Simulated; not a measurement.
**How CaF2 (Fluorite) absorbs and reflects light**

Wanted: where CaF2 (Fluorite) starts to absorb, how strongly, and its refractive index.

Calculated with an electronic-structure code; DFT, PBE, plane-wave PAW, default files, scalar-relativistic, independent-particle optical response without local fields.

## Step 1: The starting structure

The structure is cubic, space group Fm-3m (No. 225). The conventional cell has a = 5.462 Å, b = 5.462 Å, c = 5.462 Å, α = 90.00°, β = 90.00°, γ = 90.00°. Ca has 8 F at 2.37 Å nearest. Nearest to F lie 4 Ca at 2.37 Å. Farther neighbours and most contacts between anions are not listed.

## Step 2: Ground state and bands

First the ground state: is it a metal or has it a gap?

This step: DFT, PBE, plane-wave PAW, default files, scalar-relativistic, ground state.

Input file input.yaml:

```yaml
crystal:
  lattice:
    - [0.0, 2.731, 2.731]
    - [2.731, 0.0, 2.731]
    - [2.731, 2.731, 0.0]
  atoms:
    - { symbol: Ca, position: [0.0, 0.0, 0.0] }
    - { symbol: F, position: [0.75, 0.75, 0.75] }
    - { symbol: F, position: [0.25, 0.25, 0.25] }
kpoints:
  mp_grid: { grid: [8, 8, 8] }
  band_path:
    path:
      - [[0.0, 0.0, 0.0], [0.5, 0.0, 0.5], [0.5, 0.25, 0.75], [0.375, 0.375, 0.75], [0.0, 0.0, 0.0], [0.5, 0.5, 0.5], [0.625, 0.25, 0.625], [0.5, 0.25, 0.75], [0.5, 0.5, 0.5], [0.375, 0.375, 0.75]]
      - [[0.625, 0.25, 0.625], [0.5, 0.0, 0.5]]
    npoints: 5
scf:
  occupations: { method: fermi_dirac, width: 0.05 }
  n_extra_bands: 7
hamiltonian:
  xc: pbe
  pseudopotentials: { kind: paw }
output:
  forces: true
  stress: true
  populations: true
  write_bands: true
```

Command:

```
dft run input.yaml --threads 4 --pin off --max-ram 8192MiB --backend cpu --events-out ev --progress --plain --runs-dir out
```

Numbers of over 12 decimals in the logs are rounded to 6 here.

Log:

```text
scf.n_extra_bands = 7 over 12 filled bands (N_el = 24.0): the run solves 19 bands
Engine: dft, aarch64-unknown-linux-gnu
Pseudopotentials: kind: paw
Pseudopotential: Ca, paw, valence charge 10, recommended cutoff 420 eV (normal), Ca.paw
Pseudopotential: F, paw, valence charge 7, recommended cutoff 420 eV (normal), F.paw
Functional definition: PBE
  parameter kappa = 0.804
  parameter beta = 0.066725
  exchange = pbe_x(kappa = kappa, mu = beta*pi^2/3)
  correlation = pbe_c(beta = beta)
Crystal: 3 atoms, lattice volume = 40.738 Å³
Basis set: ecut = 420 eV, 821 PW (Γ), exchange–correlation on 54×54×54 points (8 copies of the dense FFT grid, shifted against one another)
Bands: 19, of which v1, the nominal top of the filled ones, is band 12 counted from 1 (11 counted from 0)
Symmetry: 48 space group operations
Space group: Fm-3m (ITA 225), of the structure as read, at distance tolerance 3.4e-5 Å
k-points: 29 of 512
Non-local potential: Ca, projectors of the file, l = 0: 3, l = 1: 2, l = 2: 2
Non-local potential: F, projectors of the file, l = 0: 2, l = 1: 2, l = 2: 1
PAW form: soft (Blöchl's): semilocal exchange-correlation on the pseudo side does not see the compensation charge
PAW one-centre angular grid: Ca, 110 points (default); XC on 64 Gauss nodes
PAW one-centre angular grid: F, 110 points (default); XC on 64 Gauss nodes
Initial density: superposition of atomic densities (neutral atoms: chi_scale 0, normalization atom), corrected by the library's trained network
Initial wavefunctions: pseudopotential atomic-orbital guess
Functional: x = pbe(κ = 0.804, μ = 0.219515), c = pbe(β = 0.066725)
SCF iter   1: F=—  HF=-3439.803320 eV  |F-HF|=—  |Δ(HF+E_count)|=         —  Δρ=1.28e-3  dr2=5.03e-4  ethr=1.77e-3  ⟨swp⟩=8.1  Hψ=3535  notcnv=0  defer=1
preconditioner: auto → none  [insulator: Δε(μ)=7.307 eV  Ē_g=19.753 eV  σ=0.050 eV  W_gap=1.00  n_scr=14 (ndim 8)  ℏωp=27.3 eV  f_vac=0.118  D(μ)=0.00/eV (n_scr^D=0)  ε∞_Penn≈2.9]
SCF iter   2: F=—  HF=-3439.803898 eV  |F-HF|=—  |Δ(HF+E_count)|=   5.78e-4  Δρ=1.82e-3  dr2=9.81e-4  ethr=2.10e-6  ⟨swp⟩=2.0  Hψ=1120  notcnv=0  defer=1
SCF iter   3: F=—  HF=-3439.803673 eV  |F-HF|=—  |Δ(HF+E_count)|=   2.25e-4  Δρ=6.21e-4  dr2=1.35e-4  ethr=2.10e-6  ⟨swp⟩=2.0  Hψ=694  notcnv=0  defer=1
SCF iter   4: F=—  HF=-3439.803683 eV  |F-HF|=—  |Δ(HF+E_count)|=   9.45e-6  Δρ=2.10e-4  dr2=1.62e-5  ethr=5.61e-7  ⟨swp⟩=2.3  Hψ=687  notcnv=0  defer=1
SCF iter   5: F=—  HF=-3439.803421 eV  |F-HF|=—  |Δ(HF+E_count)|=   2.61e-4  Δρ=2.13e-5  dr2=2.01e-7  ethr=6.74e-8  ⟨swp⟩=2.0  Hψ=776  notcnv=0  defer=1
SCF iter   6: F=—  HF=-3439.803421 eV  |F-HF|=—  |Δ(HF+E_count)|=   5.83e-8  Δρ=2.16e-5  dr2=1.81e-7  ethr=4.17e-10  ⟨swp⟩=7.3  Hψ=2421  notcnv=0
SCF iter   7: F=-3439.803421 eV  HF=-3439.803421 eV  |F-HF|=2.50e-8  |Δ(HF+E_count)|=   4.79e-8  Δρ=8.43e-6  dr2=2.73e-8  ethr=4.17e-10  ⟨swp⟩=2.2  Hψ=1727  notcnv=0
SCF 1 converged in 7 iterations: F = -3439.803421 eV  dr2 = 2.73e-8
  greatest PAW one-centre occupation: 0.995 electrons in one spin orbital (limit 2), on the Ca atom at site 0 (counted from 0), in its partial waves of l = 0
NSCF: frozen V_eff on 52 k-points
SCF converged after 7 iterations
Free energy (F): -3439.803421 eV
Harris-Foulkes:  -3439.803421 eV  (|F-HF|=2.50e-8)
Internal energy: -3439.803421 eV  (E = F + TS)
E sigma→0 (E₀):  -3439.803421 eV
Fermi energy:    7.047518 eV
--- Per-component energies (eV) ---
  E_band       = -186.472179
  E_kinetic    = 694.018535
  E_local      = -1788.703614  (includes V_loc(G=0)·N_el)
  E_nonlocal   = 210.138155
  E_hartree    = 636.783163
  E_xc         = -299.060004
  E_vxc        = -378.627929  (∫ρ·V_xc dr)
  E_paw        = -1259.593402  (= ΣΔE_a)
  E_vpaw       = -196.871860  (= ΣTr[D̂ρ^β])
  E_aug_tail   = 0.004108  (compensation charges beyond the density's cutoff)
  E_ewald      = -1633.390363
  E_smearing   = -0.000000  (= −TS)
  E_closure    = 0.000000  (closes the sum)
  Σ components = -3439.803421   (vs F -3439.803421, Δ=0.00e0)
--- Forces (eV/Å), atoms counted from 1 ---
  atom   1  Ca    -0.00000000     0.00000000    -0.00000000
  atom   2  F      0.00000000    -0.00000000     0.00000000
  atom   3  F     -0.00000000     0.00000000    -0.00000000
  max |Σ_I F_I| component: 5.78e-18 eV/Å
--- Stress (GPa, compression-positive) ---
        2.205451       0.000000      -0.000000
        0.000000       2.205451      -0.000000
        0.000000       0.000000       2.205451
  P = ⅓ Tr σ = 2.2055 GPa (22.055 kbar)
--- Band table (eV; the first three rows and the last of 29) ---
  k-point 0: bands = [... 8 lower, 1.2230, 3.0721, 3.0721, 3.0721, 10.6272, 12.4973, 12.4973, 14.5513, ... 3 higher]
  k-point 1: bands = [... 8 lower, 1.3501, 2.8915, 3.0002, 3.0002, 11.0263, 12.5297, 12.5297, 14.4028, ... 3 higher]
  k-point 2: bands = [... 8 lower, 1.6499, 2.5141, 2.8184, 2.8184, 11.9287, 12.6069, 12.6069, 14.1676, ... 3 higher]
  k-point 28: bands = [... 8 lower, 2.2866, 2.2866, 3.0494, 3.2365, 11.7756, 13.0745, 13.2620, 13.2620, ... 3 higher]
--- Löwdin populations: 3 sites ---
  site symbol       q [e]
     0     Ca      8.2591
     1      F      7.7679
     2      F      7.7679
  spilling = 0.008545 (of n_electrons = 24.000000)
```

Run time: 0.84 s. Hardware: 4 threads of Arm Neoverse V1, shared host; peak memory 0.29 GiB; 2.7 s of CPU time.

This step gave:

| Quantity | Value |
| --- | --- |
| free energy | -3439.8034 eV |
| Fermi energy | 7.048 eV |
| gap by band count | 7.301 eV |
| electrons | 24 |
| symmetry operations | 48 |
| pressure | 2.205 GPa |
| gap on the k-mesh | 7.301 eV |
| volume | 40.74 Å³ |
| gap on the path | 7.301 eV |
| least direct gap on the path | 7.555 eV |

There is a gap, 7.30 eV on the path, so no carriers' term is needed. The cell is left with a pressure of 2.2 GPa, as it stands unrelaxed at this level.

Electronic bands along the path, in eV, zero at the Fermi level; v1 is the highest filled band, c1 the lowest empty one:

```tsv
point	v4	v3	v2	v1	c1	c2	c3	c4
Γ	-5.83	-3.98	-3.98	-3.98	3.58	5.45	5.45	7.50
0.40 of the way	-5.17	-4.95	-3.96	-3.96	4.75	5.41	5.74	7.02
X	-5.37	-4.08	-4.08	-3.72	4.41	5.80	6.36	7.14
0.40 of the way	-5.26	-4.22	-4.06	-3.75	4.50	5.86	6.26	6.86
W	-4.76	-4.76	-4.00	-3.81	4.73	6.03	6.21	6.21
0.60 of the way	-5.07	-4.47	-4.08	-3.82	4.68	6.03	6.07	6.52
K	-5.22	-4.36	-4.16	-3.82	4.66	5.99	6.09	6.62
0.40 of the way	-5.12	-4.82	-4.69	-3.94	5.10	5.62	6.10	6.68
Γ	-5.83	-3.98	-3.98	-3.98	3.58	5.45	5.45	7.50
0.40 of the way	-5.53	-4.38	-4.15	-4.15	4.50	5.53	5.53	7.20
L	-5.01	-4.96	-4.56	-4.56	5.66	5.66	6.03	7.02
0.60 of the way	-5.17	-4.52	-4.34	-4.07	4.96	5.87	6.12	6.61
U	-5.22	-4.36	-4.16	-3.82	4.66	5.99	6.09	6.62
0.60 of the way	-4.97	-4.57	-4.03	-3.82	4.71	6.04	6.08	6.42
W	-4.76	-4.76	-4.00	-3.81	4.73	6.03	6.21	6.21
0.60 of the way	-5.05	-4.67	-4.36	-4.22	5.14	5.79	6.10	6.70
L	-5.01	-4.96	-4.56	-4.56	5.66	5.66	6.03	7.02
0.60 of the way	-5.17	-4.52	-4.34	-4.07	4.96	5.87	6.12	6.61
K	-5.22	-4.36	-4.16	-3.82	4.66	5.99	6.09	6.62
jump to U	-5.22	-4.36	-4.16	-3.82	4.66	5.99	6.09	6.62
0.40 of the way	-5.32	-4.19	-4.11	-3.75	4.51	5.87	6.25	6.86
X	-5.37	-4.08	-4.08	-3.72	4.41	5.80	6.36	7.14
```

## Step 3: Spectrum

The spectrum is a sum over vertical transitions between filled and empty bands at the fixed density, so many empty bands are needed.

This step: DFT, PBE, plane-wave PAW, default files, scalar-relativistic, independent-particle optical response without local fields.

input.yaml, the sections that differ from step 2:

```yaml
kpoints:
  mp_grid: { grid: [8, 8, 8] }
scf:
  occupations: { method: fixed }
output:
  optics:
    e_range: [0, 14]
    de: 0.05
    sigma: 0.1
    nscf_kmesh: { grid: [8, 8, 8] }
    bands: { spectra_wanted_up_to: 14 }
# crystal, hamiltonian: as in step 2
```

Log:

```text
[...]
Crystal: 3 atoms, lattice volume = 40.738 Å³
Basis set: ecut = 420 eV, 821 PW (Γ)
Bands: 16, of which v1, the nominal top of the filled ones, is band 12 counted from 1 (11 counted from 0)
[... 1 set-up line as in the run before ...]
[...]
k-points: 29 of 512
[...]
SCF iter   1: F=—  HF=-3439.803479 eV  |F-HF|=—  |Δ(HF+E_count)|=         —  Δρ=9.60e-4  dr2=2.46e-4  ethr=1.77e-3  ⟨swp⟩=4.4  Hψ=2352  notcnv=0  defer=27
[...]
SCF iter  10: F=-3439.803766 eV  HF=-3439.803766 eV  |F-HF|=9.09e-13  |Δ(HF+E_count)|=  1.50e-11  Δρ=7.26e-9  dr2=1.40e-14  ethr=1.00e-12  ⟨swp⟩=5.0  Hψ=1869  notcnv=0
SCF 1 converged in 10 iterations: F = -3439.803766 eV  dr2 = 1.40e-14
[...]
NSCF: frozen V_eff on 29 k-points
output.optics: what the bands over the 25 summed would add to eps1, eps2 and the energy-loss function is held between a lower and an upper bound (11 Lanczos steps). eps1, eps2 and their loss function (loss_summed_bands) are given on every row as the summed bands alone make them. Along an axis, on a row where the two bounds hold the loss function to about 1 % of the greater of itself and 0.5 % of |1/eps|, its cell (loss_completed) is given, with the completed eps1 and eps2 that it is formed of (a cell that is left empty reads nan in the table and null in the record). The two bounds hold it so along every axis on all 281 rows up to 14.000 eV. [rest of the remark cut]
SCF converged after 10 iterations
Free energy (F): -3439.803766 eV
[...]
Internal energy: -3439.803766 eV  (E = F + TS)
E sigma→0 (E₀):  -3439.803766 eV
Fermi energy:    3.326297 eV
[...]
--- Band table (eV; the first three rows and the last of 29) ---
  k-point 0: bands = [... 8 lower, 1.2228, 3.0717, 3.0717, 3.0717, 10.6274, 12.4977, 12.4977, 14.5524]
  k-point 1: bands = [... 8 lower, 1.3499, 2.8911, 2.9999, 2.9999, 11.0265, 12.5301, 12.5301, 14.4039]
  k-point 2: bands = [... 8 lower, 1.6497, 2.5138, 2.8181, 2.8181, 11.9289, 12.6073, 12.6073, 14.1686]
  k-point 28: bands = [... 8 lower, 2.2863, 2.2863, 3.0491, 3.2362, 11.7758, 13.0749, 13.2631, 13.2631]
```

It took 4.4 s on 4 threads; peak memory 0.56 GiB; 16 s of CPU time.

Read-outs, printed or worked out from the files:

- electronic dielectric constant ε∞, mean over x, y and z (by symmetry where fewer were run): 2.371
- absorption onset, first axis (α over 10⁴ cm⁻¹, or the direct gap if that lies higher): 7.556 eV
- main peak of Im epsilon, first axis: 10.76 eV
- least direct gap on the mesh: 7.556 eV
- bands summed: 25
- spectra valid up to: 21.95 eV
- program's estimate of the k-sum error in Im epsilon: 0.12 %
- electrons in the f-sum: 10.67

Table of Im ε, any direction by photon energy; read off at these points:

```tsv
photon energy (eV)	Im ε, any direction
7.00	0
7.50	0.0228
8.00	0.369
8.50	0.527
9.00	0.651
9.50	1.75
10.00	4.50
10.20	5.40
10.50	4.92
10.75	5.62
11.00	3.28
11.50	2.80
12.00	2.05
12.15	2.68
12.50	1.71
13.00	0.671
13.50	0.309
14.00	0.225
```

Table of Re ε, any direction by photon energy:

```tsv
photon energy (eV)	Re ε, any direction
0.0	2.37
0.5	2.37
1.0	2.38
1.5	2.39
2.0	2.40
2.5	2.42
3.0	2.45
3.5	2.48
4.0	2.52
4.5	2.56
5.0	2.62
5.5	2.69
6.0	2.79
6.5	2.91
7.0	3.09
7.5	3.43
8.0	3.63
8.5	3.84
9.0	4.20
9.5	6.00
10.0	4.62
10.5	2.21
11.0	-0.147
11.5	0.319
12.0	0.450
12.5	-0.738
13.0	0.0375
13.5	0.489
14.0	0.864
```

The loss function −Im 1/ε at q → 0, any direction has structure finer than the step of the table below, so its rows give means over 0.5 eV, whole bins alone (the curve runs from 0 to 14 eV). Peaks (eV: height): 13.25: 1.95.

Table of loss function −Im 1/ε at q → 0, any direction by energy loss; means over each step:

```tsv
energy loss (eV)	loss function −Im 1/ε at q → 0, any direction
7.0	0
7.5	0.00550
8.0	0.0271
8.5	0.0351
9.0	0.0337
9.5	0.0462
10.0	0.109
10.5	0.166
11.0	0.279
11.5	0.355
12.0	0.423
12.5	0.568
13.0	1.47
13.5	1.07
```

The reflectivity at normal incidence, any direction has structure finer than the step of the table below, so its rows give means over 0.5 eV, whole bins alone (the curve runs from 0 to 14 eV). Peaks (eV: height): 10.85: 32.0, 12.60: 33.5.

Table of reflectivity at normal incidence, any direction by photon energy; means over each step:

photon energy (eV), reflectivity at normal incidence, any direction (%) and a bar from the least value:
```
      0.5        4.5 
      1.0        4.5 
      1.5        4.6 
      2.0        4.7 
      2.5        4.7 
      3.0        4.8 
      3.5        5.0 #
      4.0        5.1 #
      4.5        5.3 #
      5.0        5.6 #
      5.5        5.9 ##
      6.0        6.3 ##
      6.5        6.8 ###
      7.0        7.6 ####
      7.5        8.9 #####
      8.0        9.9 ######
      8.5       10.8 #######
      9.0       12.4 #########
      9.5       18.6 #################
     10.0       23.3 ######################
     10.5       24.6 ########################
     11.0       26.0 ##########################
     11.5       20.9 ####################
     12.0       19.7 ##################
     12.5       29.6 ##############################
     13.0       19.0 #################
     13.5        5.1 #
```

Values under 1 per cm are given as 1. The absorption coefficient, any direction by photon energy:

```tsv
photon energy (eV)	absorption coefficient, any direction (1/cm)
0.000	1
0.500	1
1.000	1
1.500	1
2.000	1
2.500	1
3.000	1
3.500	1
4.000	1
4.500	1
5.000	1
5.500	1
6.000	1
6.500	1
7.000	1
7.500	4667
8.000	78481
8.500	1.2e5
9.000	1.4e5
9.500	3.4e5
10.000	9.7e5
10.500	1.3e6
11.000	1.5e6
11.500	1.3e6
12.000	1.1e6
12.500	1.4e6
13.000	7.4e5
13.500	2.9e5
14.000	1.7e5
```

At chosen wavelengths:

```tsv
wavelength (nm)	n	k	R (%)	1/α
1550	1.54	0.000	4.5	over 1 mm
1064	1.54	0.000	4.6	over 1 mm
800	1.55	0.000	4.6	over 1 mm
633	1.55	0.000	4.6	over 1 mm
532	1.55	0.000	4.7	over 1 mm
248	1.62	0.000	5.6	over 1 mm
193	1.70	0.000	6.7	over 1 mm
```

Through 1 µm of it, D65 light comes out colourless (x = 0.313, y = 0.329; 91 % transmitted).

The f-sum over the summed bands holds 10.7 of the cell's 24 electrons outside the frozen cores, 12 of which lie in bands more than 12 eV below the Fermi level, whose transitions come at higher energies. Up to 14 eV the strength has a mean oscillator energy of 10.7 eV, and these transitions give 54 % of ε∞ − 1 along x; the rest comes from higher ones.

## Step 4: Results

```json
{"gap on the path": "7.30 eV", "least direct gap on the path": "7.56 eV", "electronic dielectric constant ε∞, mean over x, y and z (by symmetry where fewer were run) (independent particles)": "2.37", "absorption onset, first axis (α over 10⁴ cm⁻¹, or the direct gap if that lies higher)": "7.56 eV", "main peak of Im epsilon, first axis": "10.8 eV"}
```

What this shows: At this level (PBE, independent particles) CaF2 has ε∞ = 2.37 and n = 1.54 at 1550 nm; absorption sets in near 7.6 eV, and Im ε peaks at 10.8 eV. The gap is indirect (7.30 eV), so absorption without phonons can begin only at the direct gap of 7.56 eV. Absorption passes 10⁴ cm⁻¹ from the direct gap on, 7.56 eV, in the ultraviolet, so the visible is passed. Distinct maxima of Im ε, read by a parabola through the highest points, lie at 10.18 eV (5.4), 10.76 eV (5.6) and 12.15 eV (2.7). The f-sum over the summed bands holds 10.7 of the cell's 24 electrons outside the frozen cores, 12 of which lie in bands more than 12 eV below the Fermi level, whose transitions come at higher energies. Up to 14 eV the strength has a mean oscillator energy of 10.7 eV, and these transitions give 54 % of ε∞ − 1 along x; the rest comes from higher ones. Through 1 µm of it, D65 light comes out colourless (x = 0.313, y = 0.329; 91 % transmitted). Excitons and phonon-assisted transitions are missing, and so are local fields; PBE gaps are as a rule too small, which pulls the onset down and ε∞ up. In the base run ε includes the program's bounded estimate of what the bands above those summed add.

[Logs are printed without paths, hosts, clocks, repeated set-up lines and the standing remarks that a program may print on its own settings, such as how far it seeks lower states.]

[Hosts, paths, dates, database ids (printed as entryN), source tags and the programs' standing remarks are cut or masked in the printed files.]
